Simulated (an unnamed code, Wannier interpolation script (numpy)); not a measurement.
# Anomalous Nernst conductivity of fcc nickel from the energy slope of its Hall conductivity

A temperature gradient in magnetised nickel drives a transverse current, which a heat-flux sensor can read as a voltage. Its intrinsic part is described by the anomalous Nernst conductivity $\alpha_{xy}$. Mott's relation promises this quantity from the slope of the anomalous Hall conductivity $\sigma_{xy}$ at the Fermi level, with a simple proportionality to temperature. Two things are wanted here: the value at 100 K, and the range over which the proportionality holds. The first attempt below contains an error, which is found and corrected before any comparison is made.

## From Hall to Nernst conductivity

Let $\sigma_0(E)$ be the zero-temperature Hall conductivity from the Berry curvature of all states filled up to energy $E$. With rigid bands and the Fermi function $f$,

$$\sigma_{xy}(\mu,T)=\int \sigma_0(E)\left(-\frac{\partial f}{\partial E}\right)dE .$$

The Nernst conductivity weighs the same function with the energy carried, measured from $\mu$. For carriers of charge $-e$,

$$\alpha_{xy}=-\frac{1}{eT}\int \sigma_0(E)\,(E-\mu)\left(-\frac{\partial f}{\partial E}\right)dE ,$$

in the convention $J_i=\sigma_{ij}E_j+\alpha_{ij}(-\partial_jT)$. Skew scattering and side jumps are left out.

The next approximation is that $\sigma_0$ is smooth over the thermal window, so that it can be expanded about $\mu$. The constant term vanishes by symmetry. The linear term needs $\int(E-\mu)^2(-\partial f/\partial E)\,dE=(\pi^2/3)(k_BT)^2$, and the result is

$$\alpha_{xy}=-\frac{\pi^2}{3}\frac{k_B^2T}{e}\,\sigma_0'(\mu)-\frac{7\pi^4}{90}\frac{k_B^4T^3}{e}\,\sigma_0'''(\mu)-\dots$$

Mott's relation keeps the first term.

## Data

The Hall conductivity was computed with the PBE functional and spin-orbit coupling, in the measured cell; the starting structure came from the Crystallography Open Database. The unnamed code made the self-consistent calculation named in source [1]. A separate script then interpolated its bands with Wannier functions, built on a k mesh coarser than 10×10×10, and summed the Hall and Nernst conductivities. The unnamed code warned that the plane-wave cutoff was below the recommended one, and no calculation with a higher cutoff is included here. The majority spin points along $+z$, so the magnetisation points along $-z$. Both $\sigma_{xy}$ and $\alpha_{xy}$ change sign against work that quotes them for magnetisation along $+z$.

| quantity | symbol | value | unit | origin |
| --- | --- | --- | --- | --- |
| energy step of the table | $h$ | 0.05 | eV | from the table |
| temperature | $T$ | 100 | K | temperature of the reference calculation |
| second temperature | $T_2$ | 150 | K | chosen condition |
| cell volume | $V$ | 10.94 | Å³ | from the cell |
| σ_xy at the Fermi level on the next coarser mesh (42×42×42), as a measure of convergence | $\sigma_{coarse}$ | 2496 | S/cm | computed [1] |
| root-mean-square miss of the Wannier interpolation on the bands | $\delta E$ | 8.7 | meV | computed [1] |

[1] Computed: unnamed code, PBE, k mesh 10×10×10, smearing 0.05 eV.

Constants: $k_B$ = 8.6173×10⁻⁵ eV/K; $k_B$ = 1.3806×10⁻²³ J/K; $e$ = 1.6022×10⁻¹⁹ C; $G_0$ = 7.7481×10⁻⁵ S.

σ_xy against the chemical potential (rigid bands), from the Fermi level (computed: unnamed code, PBE, k mesh 10×10×10, smearing 0.05 eV, spin-orbit coupling, Wannier-interpolated Berry curvature on 63×63×63 points, occupations at 100 K, majority spin along Cartesian (0, 0, 1)):

| μ − E_F (eV) | σ_xy (S/cm) |
| --- | --- |
| −0.1000 | 1042 |
| −0.05000 | 2101 |
| 0 | 2761 |
| 0.05000 | 1960 |
| 0.1000 | 1540 |

In what follows $h$ is the energy step and $h_P=6.6261\times10^{-34}$ J s is Planck's constant, which is the $h$ in the definition of $G_0$.

## First attempt

The central difference gives the slope:

$$\sigma'\approx\frac{\sigma(+h)-\sigma(-h)}{2h}=\frac{1960-2101}{2\times0.05000}=-1410\ \text{S/(cm eV)} .$$

With $k_B$ in eV/K, the prefactor at 100 K is

$$P=\frac{\pi^2}{3}\frac{k_B^2T}{e}=\frac{\pi^2}{3}\,(8.6173\times10^{-5})^2\times100=2.443\times10^{-6}\ \text{V eV/K} .$$

Their product gives

$$\alpha=-(2.443\times10^{-6})\times(-1410)=0.00344\ \text{A/(m K)} .$$

## A check against the natural scale

The constants of nature and the mean cell length $V^{1/3}=2.220$ Å set a scale for $\alpha$:

$$\alpha_0=\frac{k_Be}{h_PV^{1/3}}=\frac{(1.3806\times10^{-23})(1.6022\times10^{-19})}{(6.6261\times10^{-34})(2.220\times10^{-10})}=15.0\ \text{A/(m K)} .$$

The Hall conductivity at the Fermi level, in units of $e^2/(h_PV^{1/3})$, is

$$\tilde\sigma=\frac{2761\times100\times2.220\times10^{-10}}{(7.7481\times10^{-5})/2}=1.58 .$$

In these units Mott's relation reads $\alpha/\alpha_0=-(\pi^2/3)\,k_BT\,d\tilde\sigma/dE$. The slope found above is about half of $\sigma_{xy}$ per eV, so $d\tilde\sigma/dE$ is roughly $-0.8$ per eV. With $k_BT$ near 0.009 eV, $\alpha/\alpha_0$ should be about 0.02. The first attempt gives about 0.0002, too small by a factor of a hundred.

The units show the fault. V eV/K times S/(cm eV) is A/(cm K), yet the result was labelled A/(m K). The slope has to be converted to S/m, which brings in a factor of 100.

## Corrected values

$$\alpha=-(2.443\times10^{-6})\times(-1410)\times100=0.344\ \text{A/(m K)} .$$

The five-point formula tests whether the energy step is fine enough:

$$\sigma'_5=\frac{8(1960-2101)-(1540-1042)}{12\times0.05000}=-2710\ \text{S/(cm eV)} ,$$

$$\alpha_5=-(2.443\times10^{-6})\times(-2710)\times100=0.662\ \text{A/(m K)} .$$

The two slopes differ by nearly a factor of two, a warning that the table doesn't resolve the slope. Linear scaling of the first value to 150 K gives

$$\alpha(T_2)=0.344\times\frac{150}{100}=0.516\ \text{A/(m K)} .$$

## Comparison with the full integral

The reference carries out the integral for $\alpha_{xy}$ on a fine energy grid, with the same interpolated bands. It therefore tests the expansion and the numerical slope. It doesn't test the functional, the plane-wave cutoff or the interpolation, which the hand values and the reference share.

| quantity | by hand | reference | unit | hand value less reference |
| --- | --- | --- | --- | --- |
| α_xy at T, central difference | 0.344 | 2.21 (a) | A/(m K) | −1.87 (factor 0.16) |
| α_xy at T, five-point slope | 0.662 | 2.21 (a) | A/(m K) | −1.55 (−70 %) |
| α_xy at the second temperature | 0.516 | 1.81 (a) | A/(m K) | −1.29 (−71 %) |

(a) Full calculation: the same bands, integral over the Fermi window carried out on a fine energy grid.

For reference: α_xy/T from the full integral at other temperatures (full calculation: the same bands):

| T (K) | α/T (10⁻³ A/(m K²)) |
| --- | --- |
| 50 | 47.2 |
| 200 | 6.27 |
| 300 | 0.157 |
| 400 | −2.53 |
| 500 | −3.73 |

For these bands the estimates have the right sign but are far too small. Two faults act in opposite directions.

The first is the expansion. The full $\alpha/T$ falls from $47.2\times10^{-3}$ A/(m K²) at 50 K to $22.1\times10^{-3}$ at 100 K. Scaling the 50 K value linearly to 100 K would give 4.72 A/(m K), about twice the full result. Failure of the linear law alone would thus make an estimate too large.

The second fault, which outweighs it, is the slope. From the Fermi level $\sigma_{xy}$ drops by about 660 S/cm on going down one step and by about 800 S/cm on going up one. The central difference keeps only the small imbalance between two steep flanks. The thermal weight at 100 K peaks about 13 meV from $\mu$, well inside the first step of 50 meV, where the table has no points.

The reference indicates what lies there. If $\sigma_0$ falls abruptly by $\Delta$ at $\mu$, the integral gives $\alpha=\ln2\,(k_B/e)\,\Delta$, independent of temperature. Between 50 and 100 K the full $\alpha/T$ does fall nearly as $1/T$. A drop of roughly 400 S/cm close to the Fermi level would account for its size. An avoided crossing could produce such a drop, though this remains a conjecture.

The drop may also owe something to the sampling of the Brillouin zone. Going from the coarser mesh to the finer one changes $\sigma_{xy}$ at the Fermi level by about 270 S/cm, which is comparable with the drop itself. If that change varies across the thermal window, the reference value of $\alpha$ could shift considerably.

The energies of the bands are uncertain on the same scale as the thermal window. The interpolation misses the bands by 8.7 meV in the root mean square, against the 13 meV at which the thermal weight peaks. Its largest single miss exceeds a whole energy step of the table, though it needn't lie near the Fermi level. When the Fermi level was determined anew on the dense mesh with occupations at 100 K, it moved by more than 13 meV from its self-consistent position. The low plane-wave cutoff may displace the bands as well. Shifts of this size can bring the drop closer to the Fermi level or take it away. They can change the size of $\alpha$ and, because $\sigma_{xy}$ rises on the lower flank, perhaps its sign. The full integral is therefore the better evaluation of these bands, but not a settled value for nickel.

For the real metal there is a further doubt. PBE makes the exchange splitting of nickel too large, which can displace the bands near the Fermi level that decide $\alpha_{xy}$ here. The spin moment in this calculation is larger still than PBE usually gives for nickel, so its settings may have widened the splitting further.

## Where the linear law holds

Mott's relation with this table gives 0.344 or 0.662 A/(m K) at 100 K, depending on the difference formula. Neither is a reliable value of the linear term. For these bands the full integral gives 2.21 A/(m K) at 100 K and shows no linear range between 50 and 500 K; if $\sigma_0$ is smooth on a fine enough scale, the linear range lies below 50 K. For nickel itself neither the value nor the range is settled, since both depend on structure that lies closer to the Fermi level than the bands can be trusted. That would take a sufficient cutoff, a closer interpolation and a denser mesh, each shown to leave $\alpha_{xy}$ unchanged, and the error of PBE would still remain.

In general the law requires

$$\frac{7\pi^2}{30}(k_BT)^2\left|\frac{\sigma_0'''}{\sigma_0'}\right|\ll1 ,$$

with both derivatives taken on an energy scale finer than $k_BT$. The thermal weight reaches to about $5k_BT$, so structure within that distance can spoil the law.

Outside this range the full integral takes over. For these bands it changes sign between 300 and 400 K. The table suggests why: $\sigma_{xy}$ is lower at $+0.05$ eV than at $-0.05$ eV, but higher at $+0.1$ eV than at $-0.1$ eV, and a wider window gives the outer pair more weight. At the upper temperatures the fall of the magnetisation also matters, and the rigid zero-temperature bands have to be replaced. In very clean samples at low temperature, skew scattering has to be added.

Wall times in the study that this comes from, which may hold more runs than are used here (PBE, spin-orbit, Ni, 1 atom, cutoff 1070 eV), all on 2 threads of Arm Neoverse V2, shared host:

| program | run | k-mesh | runs | wall time |
| --- | --- | --- | --- | --- |
| unnamed code | SCF and bands | 10×10×10 | 2 | 23 to 24 s each |
| Wannier interpolation script | sums over meshes up to 7×7×7 | 7×7×7 | 1 | 37 s |

Each time is that of one step. Some steps read the files of earlier runs, which need not all be listed here.
